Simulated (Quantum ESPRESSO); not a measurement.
# Bands by layer and vacuum level of the (210) face of fcc Al (12-atom slab), part 6 of 11

How far below the vacuum do the levels of the (210) face of fcc Al (12-atom slab) lie, and where along the normal do they sit?

Quantum ESPRESSO 7.5; DFT, PBEsol, plane waves, ultrasoft GBRV pseudopotentials, scalar-relativistic.

So far. Step 8 (Projected DOS and spectra): At the Fermi level the DOS is 5.34 states/eV a cell, and on the broadened curves Al 3p holds 69 % of the total there.

## (9) Bands by layer

The bands are solved at chosen points on the fixed potential, and their plane-wave coefficients give each state's share by layer.

The input, bands.in:

```
&control
  calculation = 'bands'
  prefix = 'pes'
  outdir = './tmp'
  pseudo_dir = './pp'
  verbosity = 'high'
/
&system
  ibrav = 0
  nat = 12
  ntyp = 1
  ecutwfc = 40.0
  ecutrho = 200.0
  occupations = 'smearing'
  nbnd = 29
  smearing = 'fd'
  degauss = 0.00367
/
&electrons
  conv_thr = 1.2e-08
  mixing_beta = 0.3
  electron_maxstep = 120
  mixing_mode = 'local-TF'
  diago_full_acc = .true.
/
ATOMIC_SPECIES
Al 26.9815 al_pbesol_v1.uspp.F.UPF
CELL_PARAMETERS angstrom
 4.959739310 0.000000000 0.000000000
 -8.266233840 3.696771460 0.000000000
 0.000000000 0.000000000 23.960723820
ATOMIC_POSITIONS crystal
Al 1.000000670 0.318735890 0.701619040
Al 0.999999500 0.018616080 0.674364110
Al 0.999999630 0.715904520 0.631973600
Al 1.000002180 0.420287710 0.594010940
Al 1.000000000 0.116666670 0.556687790
Al 1.000000000 0.816666670 0.518895930
Al 1.000000000 0.516666670 0.481104070
Al 1.000000000 0.216666670 0.443312210
Al 0.999997820 0.913045620 0.405989060
Al 1.000000370 0.617428810 0.368026400
Al 1.000000500 0.314717260 0.325635890
Al 0.999999330 0.014597450 0.298380960
K_POINTS crystal
32
 0.50000000 0.00000000 0.00000000 1
 0.45000000 0.00000000 0.00000000 1
 0.40000000 0.00000000 0.00000000 1
 0.35000000 0.00000000 0.00000000 1
 0.30000000 0.00000000 0.00000000 1
 0.25000000 0.00000000 0.00000000 1
 ! [... 24 more points ...]
 0.06250000 0.06250000 0.00000000 1
 0.03125000 0.03125000 0.00000000 1
```

On the command line:

```
$ OMP_NUM_THREADS=1 mpirun -n 8 pw.x -nk 8 -in bands.in > bands.out
```

The program printed:

```text
[banner, memory and clock lines left out]
Program PWSCF v.7.5 starts

          URL

     Atomic positions and unit cell read from directory:
     ./tmp/pes.save/

     Message from routine setup:
     using ibrav=0 with symmetry is DISCOURAGED, use correct ibrav instead

     G-vector sticks info

     bravais-lattice index     =            0
     lattice parameter (alat)  =       9.3725  a.u.
     unit-cell volume          =    2964.6811 (a.u.)^3
     number of atoms/cell      =           12
     number of atomic types    =            1
     number of electrons       =        36.00
     number of Kohn-Sham states=           29
     kinetic-energy cutoff     =      40.0000  Ry
     charge density cutoff     =     200.0000  Ry
     Exchange-correlation= SLA  PW   PSX  PSC
                           (   1   4  10   8   0   0   0)

     celldm(1)=   9.372549  celldm(2)=   0.000000  celldm(3)=   0.000000
     celldm(4)=   0.000000  celldm(5)=   0.000000  celldm(6)=   0.000000

     crystal axes: (cart. coord. in units of alat)
               a(1) = (   1.000000   0.000000   0.000000 )
               a(2) = (  -1.666667   0.745356   0.000000 )
               a(3) = (   0.000000   0.000000   4.831045 )

     reciprocal axes: (cart. coord. in units 2 pi/alat)
               b(1) = (  1.000000  2.236068 -0.000000 )
               b(2) = (  0.000000  1.341641  0.000000 )
               b(3) = (  0.000000 -0.000000  0.206995 )

     PseudoPot. # 1 for Al read from file:
     ./pp/al_pbesol_v1.uspp.F.UPF
     Pseudo is Ultrasoft + core correction, Zval =  3.0
     Generated by new atomic code, or converted to UPF format
     Using radial grid of  893 points,  3 beta functions with:
                l(1) =   0
                l(2) =   1
                l(3) =   2
     Q(r) pseudized with  8 coefficients,  rinner =    0.900   0.900   0.900
                                                       0.900   0.900

     atomic species   valence    mass     pseudopotential
     Al                3.00    26.98150     Al( 1.00)

      2 Sym. Ops., with inversion, found ( 1 have fractional translation)

                                    s                        frac. trans.

      isym =  1     identity

 cryst.   s( 1) = (     1          0          0      )
                  (     0          1          0      )
                  (     0          0          1      )

 cart.    s( 1) = (  1.0000000  0.0000000  0.0000000 )
                  (  0.0000000  1.0000000  0.0000000 )
                  (  0.0000000  0.0000000  1.0000000 )

      isym =  2     inversion

 cryst.   s( 2) = (    -1          0          0      )    f =(  0.0000000 )
                  (     0         -1          0      )       ( -0.3333333 )
                  (     0          0         -1      )       (  0.0000000 )

 cart.    s( 2) = ( -1.0000000 -0.0000000  0.0000000 )    f =(  0.5555557 )
                  (  0.0000000 -1.0000000  0.0000000 )       ( -0.2484520 )
                  (  0.0000000  0.0000000 -1.0000000 )       (  0.0000000 )

   Cartesian axes

     site n.     atom                  positions (alat units)
         1        Al     tau(   1) = (   0.4687741   0.2375717   3.3895532  )
         2        Al     tau(   2) = (   0.9689727   0.0138756   3.2578834  )
         3        Al     tau(   3) = (  -0.1931748   0.5336037   3.0530929  )
         4        Al     tau(   4) = (   0.2995225   0.3132640   2.8696936  )
         5        Al     tau(   5) = (   0.8055555   0.0869582   2.6893838  )
         6        Al     tau(   6) = (  -0.3611114   0.6087074   2.5068096  )
         7        Al     tau(   7) = (   0.1388887   0.3851006   2.3242354  )
         8        Al     tau(   8) = (   0.6388888   0.1614938   2.1416612  )
         9        Al     tau(   9) = (  -0.5217452   0.6805440   1.9613514  )
        10        Al     tau(  10) = (  -0.0290479   0.4602043   1.7779521  )
        11        Al     tau(  11) = (   0.4754716   0.2345764   1.5731616  )
        12        Al     tau(  12) = (   0.9756702   0.0108803   1.4414918  )

   Crystallographic axes

     site n.     atom                  positions (cryst. coord.)
         1        Al     tau(   1) = (  1.0000007  0.3187359  0.7016190  )
         2        Al     tau(   2) = (  0.9999995  0.0186161  0.6743641  )
         3        Al     tau(   3) = (  0.9999996  0.7159045  0.6319736  )
         4        Al     tau(   4) = (  1.0000022  0.4202877  0.5940109  )
         5        Al     tau(   5) = (  1.0000000  0.1166667  0.5566878  )
         6        Al     tau(   6) = (  1.0000000  0.8166667  0.5188959  )
         7        Al     tau(   7) = (  1.0000000  0.5166667  0.4811041  )
         8        Al     tau(   8) = (  1.0000000  0.2166667  0.4433122  )
         9        Al     tau(   9) = (  0.9999978  0.9130456  0.4059891  )
        10        Al     tau(  10) = (  1.0000004  0.6174288  0.3680264  )
        11        Al     tau(  11) = (  1.0000005  0.3147173  0.3256359  )
        12        Al     tau(  12) = (  0.9999993  0.0145974  0.2983810  )

     number of k points=    32  Fermi-Dirac smearing, width (Ry)=  0.0037
                       cart. coord. in units 2pi/alat
        k(    1) = (   0.5000000   1.1180342   0.0000000), wk =   0.0625000
        k(    2) = (   0.4500000   1.0062308   0.0000000), wk =   0.0625000
        k(    3) = (   0.4000000   0.8944274   0.0000000), wk =   0.0625000
        k(    4) = (   0.3500000   0.7826239   0.0000000), wk =   0.0625000
        k(    5) = (   0.3000000   0.6708205   0.0000000), wk =   0.0625000
        k(    6) = (   0.2500000   0.5590171   0.0000000), wk =   0.0625000
        k(    7) = (   0.2000000   0.4472137   0.0000000), wk =   0.0625000
        k(    8) = (   0.1500000   0.3354103   0.0000000), wk =   0.0625000
        k(    9) = (   0.1000000   0.2236068   0.0000000), wk =   0.0625000
        k(   10) = (   0.0500000   0.1118034   0.0000000), wk =   0.0625000
        k(   11) = (   0.0000000   0.0000000   0.0000000), wk =   0.0625000
        k(   12) = (   0.0000000   0.1118034   0.0000000), wk =   0.0625000
        k(   13) = (   0.0000000   0.2236068   0.0000000), wk =   0.0625000
        k(   14) = (   0.0000000   0.3354102   0.0000000), wk =   0.0625000
        k(   15) = (   0.0000000   0.4472136   0.0000000), wk =   0.0625000
        k(   16) = (   0.0000000   0.5590170   0.0000000), wk =   0.0625000
[...]
cryst. coord.
[...]
k(   25) = (   0.2500000   0.2500000   0.0000000), wk =   0.0625000
        k(   26) = (   0.2187500   0.2187500   0.0000000), wk =   0.0625000
        k(   27) = (   0.1875000   0.1875000   0.0000000), wk =   0.0625000
        k(   28) = (   0.1562500   0.1562500   0.0000000), wk =   0.0625000
        k(   29) = (   0.1250000   0.1250000   0.0000000), wk =   0.0625000
        k(   30) = (   0.0937500   0.0937500   0.0000000), wk =   0.0625000
        k(   31) = (   0.0625000   0.0625000   0.0000000), wk =   0.0625000
        k(   32) = (   0.0312500   0.0312500   0.0000000), wk =   0.0625000

     Dense  grid:   141609 G-vectors     FFT dimensions: (  45,  81, 216)

     Smooth grid:   101407 G-vectors     FFT dimensions: (  40,  72, 192)

     Dynamical RAM for                 wfc:       5.60 MB

     Dynamical RAM for     wfc (w. buffer):       5.60 MB

     Dynamical RAM for           str. fact:       2.16 MB

     Dynamical RAM for           local pot:       0.00 MB

     Dynamical RAM for          nlocal pot:      20.87 MB

     Dynamical RAM for                qrad:       0.32 MB

     Dynamical RAM for          rho,v,vnew:      24.50 MB

     Dynamical RAM for           G-vectors:       8.88 MB

     Dynamical RAM for          h,s,v(r/c):       0.15 MB

     Dynamical RAM for          <psi|beta>:       0.05 MB

     Dynamical RAM for                 psi:      11.21 MB

     Dynamical RAM for                hpsi:      11.21 MB

     Dynamical RAM for                spsi:      11.21 MB

     Dynamical RAM for      wfcinit/wfcrot:      11.23 MB

     Dynamical RAM for           addusdens:      21.34 MB

     The potential is recalculated from file :
     ./tmp/pes.save/charge-density

     negative rho (up, down):  3.227E-04 0.000E+00
     Starting wfcs are   48 randomized atomic wfcs

     Band Structure Calculation
     Davidson diagonalization with overlap

     Computing kpt #:     1  of     4 on this pool

     Computing kpt #:     2  of     4 on this pool

     Computing kpt #:     3  of     4 on this pool

     Computing kpt #:     4  of     4 on this pool

     ethr =  3.33E-11,  avg # of iterations = 57.7

     End of band structure calculation

          k = 0.5000 1.1180 0.0000 ( 12598 PWs)   bands (ev):

    -7.8505  -7.8052  -7.0589  -6.9240  -5.8433  -5.5365  -4.1527  -3.7530
    -1.8856  -1.8148  -1.4467  -0.6515  -0.2180  -0.0653   0.4964   0.5512
     0.8115   1.8956   2.1841   2.3202   2.7420   3.7974   4.2345   4.6529
     4.7903   5.2290   5.2485   5.8155   5.9500

          k = 0.4500 1.0062 0.0000 ( 12642 PWs)   bands (ev):

    -7.7614  -7.7162  -6.9703  -6.8358  -5.7553  -5.4507  -4.0656  -3.6755
    -2.5537  -1.8086  -1.7196  -1.6935  -0.4701  -0.1220   0.5057   1.1687
     1.3390   1.9810   2.4160   2.4305   3.1864   3.5967   4.1832   4.2088
     4.5726   4.7075   4.9112   4.9311   5.1296

          k = 0.4000 0.8944 0.0000 ( 12636 PWs)   bands (ev):

    -7.4944  -7.4494  -6.7049  -6.5720  -5.4919  -5.1960  -3.9636  -3.8046
    -3.5195  -3.0121  -1.9460  -1.5411  -1.3788  -0.2690   0.1114   1.0015
     1.7825   2.6024   2.8333   2.8444   3.0212   3.0699   3.5123   3.6274
     3.8585   4.2340   4.7102   4.9718   5.1247

          k = 0.3500 0.7826 0.0000 ( 12654 PWs)   bands (ev):

    -7.0506  -7.0060  -6.2651  -6.1357  -5.2731  -5.0563  -4.7631  -4.4470
    -3.3767  -3.1340  -2.9621  -1.4574  -1.1004  -1.0766   0.4135   0.7770
     1.2345   1.5858   1.6202   2.2463   2.4159   2.8800   3.2299   3.2985
     3.6032   4.0842   4.9799   5.1197   5.2496

          k = 0.3000 0.6708 0.0000 ( 12654 PWs)   bands (ev):

    -6.4332  -6.4182  -6.3816  -5.6483  -5.6430  -5.4453  -4.4622  -4.4387
    -3.9579  -2.7640  -2.7278  -2.2019  -0.8816  -0.5247  -0.1096   0.4977
     0.5484   1.1195   1.1799   1.2054   1.4154   2.4384   2.5179   3.0129
     3.3458   3.5645   4.4415   4.4729   4.5905

          k = 0.2500 0.5590 0.0000 ( 12652 PWs)   bands (ev):

    -7.3814  -6.5489  -5.6328  -5.6144  -5.2714  -4.8432  -4.7507  -3.6723
[...]
2.8265   3.4278   3.6972   4.4193   4.8075

          k = 0.2000 0.4472 0.0000 ( 12640 PWs)   bands (ev):

[...]
2.7207   3.1917   3.6546   4.5185   4.6843

          k = 0.1500 0.3354 0.0000 ( 12670 PWs)   bands (ev):

[...]
2.5675   3.5662   3.9425   4.2700   4.4977

          k = 0.1000 0.2236 0.0000 ( 12701 PWs)   bands (ev):

[...]
3.3411   3.6856   4.1059   4.1886   4.7165

          k = 0.0500 0.1118 0.0000 ( 12721 PWs)   bands (ev):

[...]
2.9214   3.1792   3.3234   3.6185   3.6311

          k = 0.0000 0.0000 0.0000 ( 12745 PWs)   bands (ev):

[...]
2.6189   2.7993   3.1584   3.5722   3.6285

          k = 0.0000 0.1118 0.0000 ( 12711 PWs)   bands (ev):

[...]
2.8908   3.1322   3.1756   3.4979   3.7453

          k = 0.0000 0.2236 0.0000 ( 12689 PWs)   bands (ev):

[...]
3.3033   3.6187   3.7950   4.2964   4.4412

          k = 0.0000 0.3354 0.0000 ( 12692 PWs)   bands (ev):

[...]
3.3549   3.6792   3.8957   4.1611   4.8767

          k = 0.0000 0.4472 0.0000 ( 12651 PWs)   bands (ev):

[...]
3.1809   3.2521   4.0430   4.5665   4.7169

          k = 0.0000 0.5590 0.0000 ( 12675 PWs)   bands (ev):

[...]
3.1585   4.1175   4.2279   4.6039   4.9123

[...]
k = 0.2500 0.8944 0.0000 ( 12635 PWs)   bands (ev):

[...]
4.1333   4.2740   4.4044   4.7286   4.8990

          k = 0.2188 0.7826 0.0000 ( 12648 PWs)   bands (ev):

[...]
3.6707   3.9312   4.6678   4.9046   5.0199

          k = 0.1875 0.6708 0.0000 ( 12684 PWs)   bands (ev):

[...]
3.2400   3.6036   3.8808   4.7354   5.1985

          k = 0.1562 0.5590 0.0000 ( 12660 PWs)   bands (ev):

[...]
2.8202   3.4142   3.9997   4.2958   4.9747

          k = 0.1250 0.4472 0.0000 ( 12650 PWs)   bands (ev):

[...]
3.0737   3.3715   3.6308   4.1477   4.8012

          k = 0.0938 0.3354 0.0000 ( 12683 PWs)   bands (ev):

[...]
-2.5308  -2.1379  -1.7087  -1.5665  -1.2644  -0.9869  -0.8742  -0.5789
    -0.1794   0.2009   0.8935   0.9930   1.1877   1.5215   2.2497   2.6568
     2.9049   3.4354   3.8793   4.1133   4.8422

          k = 0.0625 0.2236 0.0000 ( 12708 PWs)   bands (ev):

    -9.2936  -8.4423  -7.1505  -5.4196  -3.3575  -2.6972  -2.2813  -1.9630
    -1.8606  -1.8081  -1.4738  -1.3163  -1.1308  -0.9409  -0.6108  -0.2006
     0.2228   0.5020   0.8163   1.1824   1.4687   1.9780   2.2220   2.8629
     3.3511   3.7892   4.0051   4.3196   4.4205

          k = 0.0312 0.1118 0.0000 ( 12723 PWs)   bands (ev):

    -9.5362  -8.6832  -7.3887  -5.6529  -3.5791  -2.7160  -2.2999  -1.9485
    -1.6000  -1.3532  -0.9018  -0.7507  -0.5448  -0.0839   0.0204   0.1920
     0.5906   1.0404   1.2080   1.5153   1.7053   2.6415   2.7116   2.7991
     2.8941   3.2509   3.2950   3.4395   3.6750

     XML data file, pseudopotentials, collected wavefunctions

                                        0.00s GPU  (     310 calls)
```

The job ended after 62 s (8 MPI ranks of Arm Neoverse V1, shared host; 8.3 min of CPU time).

A(k,E), total over k along the path and E. Zero: Fermi level.

Ten even steps from '0' (0.1 eV⁻¹) to '9' (5.4 eV⁻¹), each cell a mean:
```
256543576631435768765344766413
167431678365354675546343875563
465554399636336576554433998364
634237346222642564623445373325
225352566356243445454553663563
244844685542233454434555765432
523555457654534234245445577544
423575667445543423233645674545
541443566654135421254454657641
310455554432332477533465644423
115159635943535013215468449534
663146964664554422023568556655
321333834336143222331447443343
110436563454552333432465444455
025214102365634333304163122656
133255223543862300243423224437
442331000036034320241530000252
103542000011225212434220000121
004243000032424433234530000233
244530200202033131244302002111
321530022003322212246300220023
014710000011321233521110000013
```
Columns: k along the path (Å⁻¹) from 0 to 5.60 (not evenly spaced); rows upwards: E (eV) from -7.7 to 2.55.

A(k,E), top over k along the path and E. Zero: Fermi level.

Ten even steps from '_' (0.02 eV⁻¹) to '@' (1.53 eV⁻¹), each cell a mean:
```
::++##++++==**##**++==..--::++**####****++==++==##**++++..::
..++##++--..++**##--**++--====++++======**--==--####==++**--
==++==**++==--%%%%**--**----++++**++++====++----%%%%##--++==
**------==##--++++------**==::==++==++::--====++--**::==::++
--::::==**::++++++--****::==------++--++==****--**++--++**--
..--==@@++++++##++++==::------++++++==--==****++##**++==--::
**::--==++**==**####==--++--==::==--..--**====**++##%%====++
==------##++**++##====++++++----..--::----**==++****==++==++
++==..------****==**++==..--**==::..--++====++++**==**++++..
--....====++++========::----::==%%##++::::--****++======::--
....++..--%%##--++##++--++--==__..----..====++%%====##++--++
++**--..--++@@##++****++****--==::....::--==**##**++****++++
----..----::--::--..::++..----::::..----..----==----::::==--
__..__----**::::..--====++==::--::--==--::==++::..::--====++
__..++::..==..__..::**==++--==----::::__==::++::____..**++==
..----::++::::::::--::::====::--____..======..::::::--::..==
----..----..________::++__--==::::..::==..++::________..++::
..__--++--..________....::::++::..--==::++....__________....
__..++::==::________::..++--::==----..--++--::________::::==
--==--++::__::____::__::..--::..--..::==::--__::____::__....
==::..==::____::::____::--::::....::::--++..____::::____::--
__..==--..__________....==::..::....--........__________..--
```
Columns: k along the path (Å⁻¹) from 0 to 5.60 (not evenly spaced); rows upwards: E (eV) from -7.7 to 2.55.

A(k,E), middle over k along the path and E. Zero: Fermi level.

Ten even steps from '0' (0.01 eV⁻¹) to '9' (1.56 eV⁻¹), each cell a mean:
```
122221333420533533533122334214
165210355232343455222122543232
253322256324124356342311754232
311123135111321432511222252213
116131255233121442433231562332
132332353321112221213233434211
312523223432213124133223234232
211433455232222423122524462322
420331444342022210132233344421
110342454221221233212243732222
103156323722424011204244228223
431127322543432212012545224534
220124913333022112120336333321
120122682242132221221355642241
003112113134324121302143122343
012136112544851200123222124537
231211000124022420131320000241
001431000010132112333110000011
004132000021424111113420000123
234230100101013100024201001011
310230011004012310153300110021
000810000011011234521110000020
```
Columns: k along the path (Å⁻¹) from 0 to 5.60 (not evenly spaced); rows upwards: E (eV) from -7.7 to 2.55.

Peaks of A(k,E) at the labelled points: for each region the eleven nearest the zero at most, each over 6 % of that point's highest, and the highest may be left out; weight and spread sum the levels within three half widths or 0.3 eV, so near peaks share levels. Peaks of the spectral function, the first 40 of 151 rows:

```tsv
point	weight on	E (eV)	A (1/eV)	weight near the peak	rms spread of levels (eV)
(½,0)	total	-2.66	3.686	1	0
(½,0)	total	-1.86	3.608	1	0
(½,0)	total	-1.4	4.586	2	0.076
(½,0)	total	-1.28	4.581	2	0.076
(½,0)	total	-0.68	6.512	3	0.137
(½,0)	total	-0.4	4.082	2	0.13
(½,0)	total	0.7	3.851	2	0.144
(½,0)	total	1	4.919	2	0.068
(½,0)	total	1.08	4.842	2	0.068
(½,0)	total	1.54	3.588	1	0
(½,0)	top	-2.66	0.481	0.104	0
(½,0)	top	-1.86	1.028	0.288	0
(½,0)	top	-1.42	1.377	0.465	0.062
(½,0)	top	-0.68	2.19	0.958	0.132
(½,0)	top	-0.4	1.152	0.602	0.129
(½,0)	top	0.7	1.298	0.612	0.143
(½,0)	top	1	1.371	0.558	0.068
(½,0)	top	1.1	1.401	0.558	0.068
(½,0)	top	1.54	1.155	0.326	0
(½,0)	middle	-3.04	1.02	0.33	0.035
(½,0)	middle	-2.66	1.318	0.39	0
(½,0)	middle	-1.84	0.243	0.046	0
(½,0)	middle	-1.28	1.453	0.529	0.066
(½,0)	middle	-0.66	1.313	0.477	0.097
(½,0)	middle	0.7	0.742	0.334	0.141
(½,0)	middle	1	0.711	0.288	0.068
(½,0)	middle	1.1	0.738	0.288	0.068
(½,0)	middle	1.54	0.658	0.187	0
Γ	total	-1.3	4.124	2	0.147
Γ	total	-0.98	7.059	3	0.141
Γ	total	-0.7	4.486	2	0.139
Γ	total	-0.18	8.348	3	0.055
Γ	total	0.26	5.048	2	0.084
Γ	total	0.42	5.276	3	0.158
Γ	total	0.64	5.069	3	0.175
Γ	total	0.84	4.91	2	0.106
Γ	total	1.18	7.465	3	0.114
Γ	total	1.42	5.325	4	0.177
Γ	total	1.58	4.837	2	0.09
Γ	top	-1.94	1.242	0.362	0
```

States with weight above 0.08 nearest the zero at (½,0) of the zone, within the window kept, -8.0 to 2.6 eV (levels that the program groups as degenerate share a row):

```tsv
E (eV)	weight, total	weight, top	weight, middle
-1.86	1.00	0.29	0.05
-1.42	1.00	0.37	0.13
-1.27	1.00	0.10	0.40
-0.71	1.00	0.36	0.14
-0.65	1.00	0.33	0.27
-0.39	1.00	0.27	0.06
0.69	1.00	0.35	0.20
0.98	1.00	0.26	0.13
1.12	1.00	0.30	0.16
1.54	1.00	0.33	0.19
```

States with weight above 0.08 nearest the zero at Γ of the zone, within the window kept, -8.0 to 2.6 eV (levels that the program groups as degenerate share a row):

```tsv
E (eV)	weight, total	weight, top	weight, middle
-1.00	1.00	0.12	0.38
-0.97	1.00	0.10	0.39
-0.69	1.00	0.34	0.11
-0.27	1.00	0.30	0.05
-0.17	1.00	0.22	0.16
-0.14	1.00	0.27	0.06
0.26	1.00	0.25	0.20
0.42	1.00	0.12	0.37
0.64	1.00	0.15	0.33
0.85	1.00	0.33	0.26
```

States with weight above 0.08 nearest the zero at (0,½) of the zone, within the window kept, -8.0 to 2.6 eV (levels that the program groups as degenerate share a row):

```tsv
E (eV)	weight, total	weight, top	weight, middle
-1.81	1.00	0.29	0.18
-0.93	1.00	0.28	0.14
-0.71	1.00	0.30	0.12
-0.41	1.00	0.35	0.14
0.24	1.00	0.34	0.15
0.98	1.00	0.30	0.15
0.99	1.00	0.26	0.20
1.62	1.00	0.33	0.12
2.10	1.00	0.17	0.31
2.38	1.00	0.15	0.33
```

States with weight above 0.08 nearest the zero at (½,½) of the zone, within the window kept, -8.0 to 2.6 eV (levels that the program groups as degenerate share a row):

```tsv
E (eV)	weight, total	weight, top	weight, middle
-1.81	1.00	0.29	0.18
-0.93	1.00	0.28	0.14
-0.71	1.00	0.30	0.12
-0.41	1.00	0.35	0.14
0.24	1.00	0.34	0.15
0.98	1.00	0.30	0.15
0.99	1.00	0.26	0.20
1.62	1.00	0.33	0.12
2.10	1.00	0.17	0.31
2.38	1.00	0.15	0.33
```

(Continued in part 7 of 11.)

[Logs are printed without paths, hosts, clocks, repeated set-up lines and the standing remarks that a program may print on its own settings, such as how far it seeks lower states.]

[Hosts, paths, dates, database ids (printed as entryN), source tags and the programs' standing remarks are cut or masked in the printed files.]

[Maps of the electrostatic potential energy from the unnamed code leave out the sawtooth potential of an applied field or a dipole correction, so their vacuum need not be flat; work functions include it.]
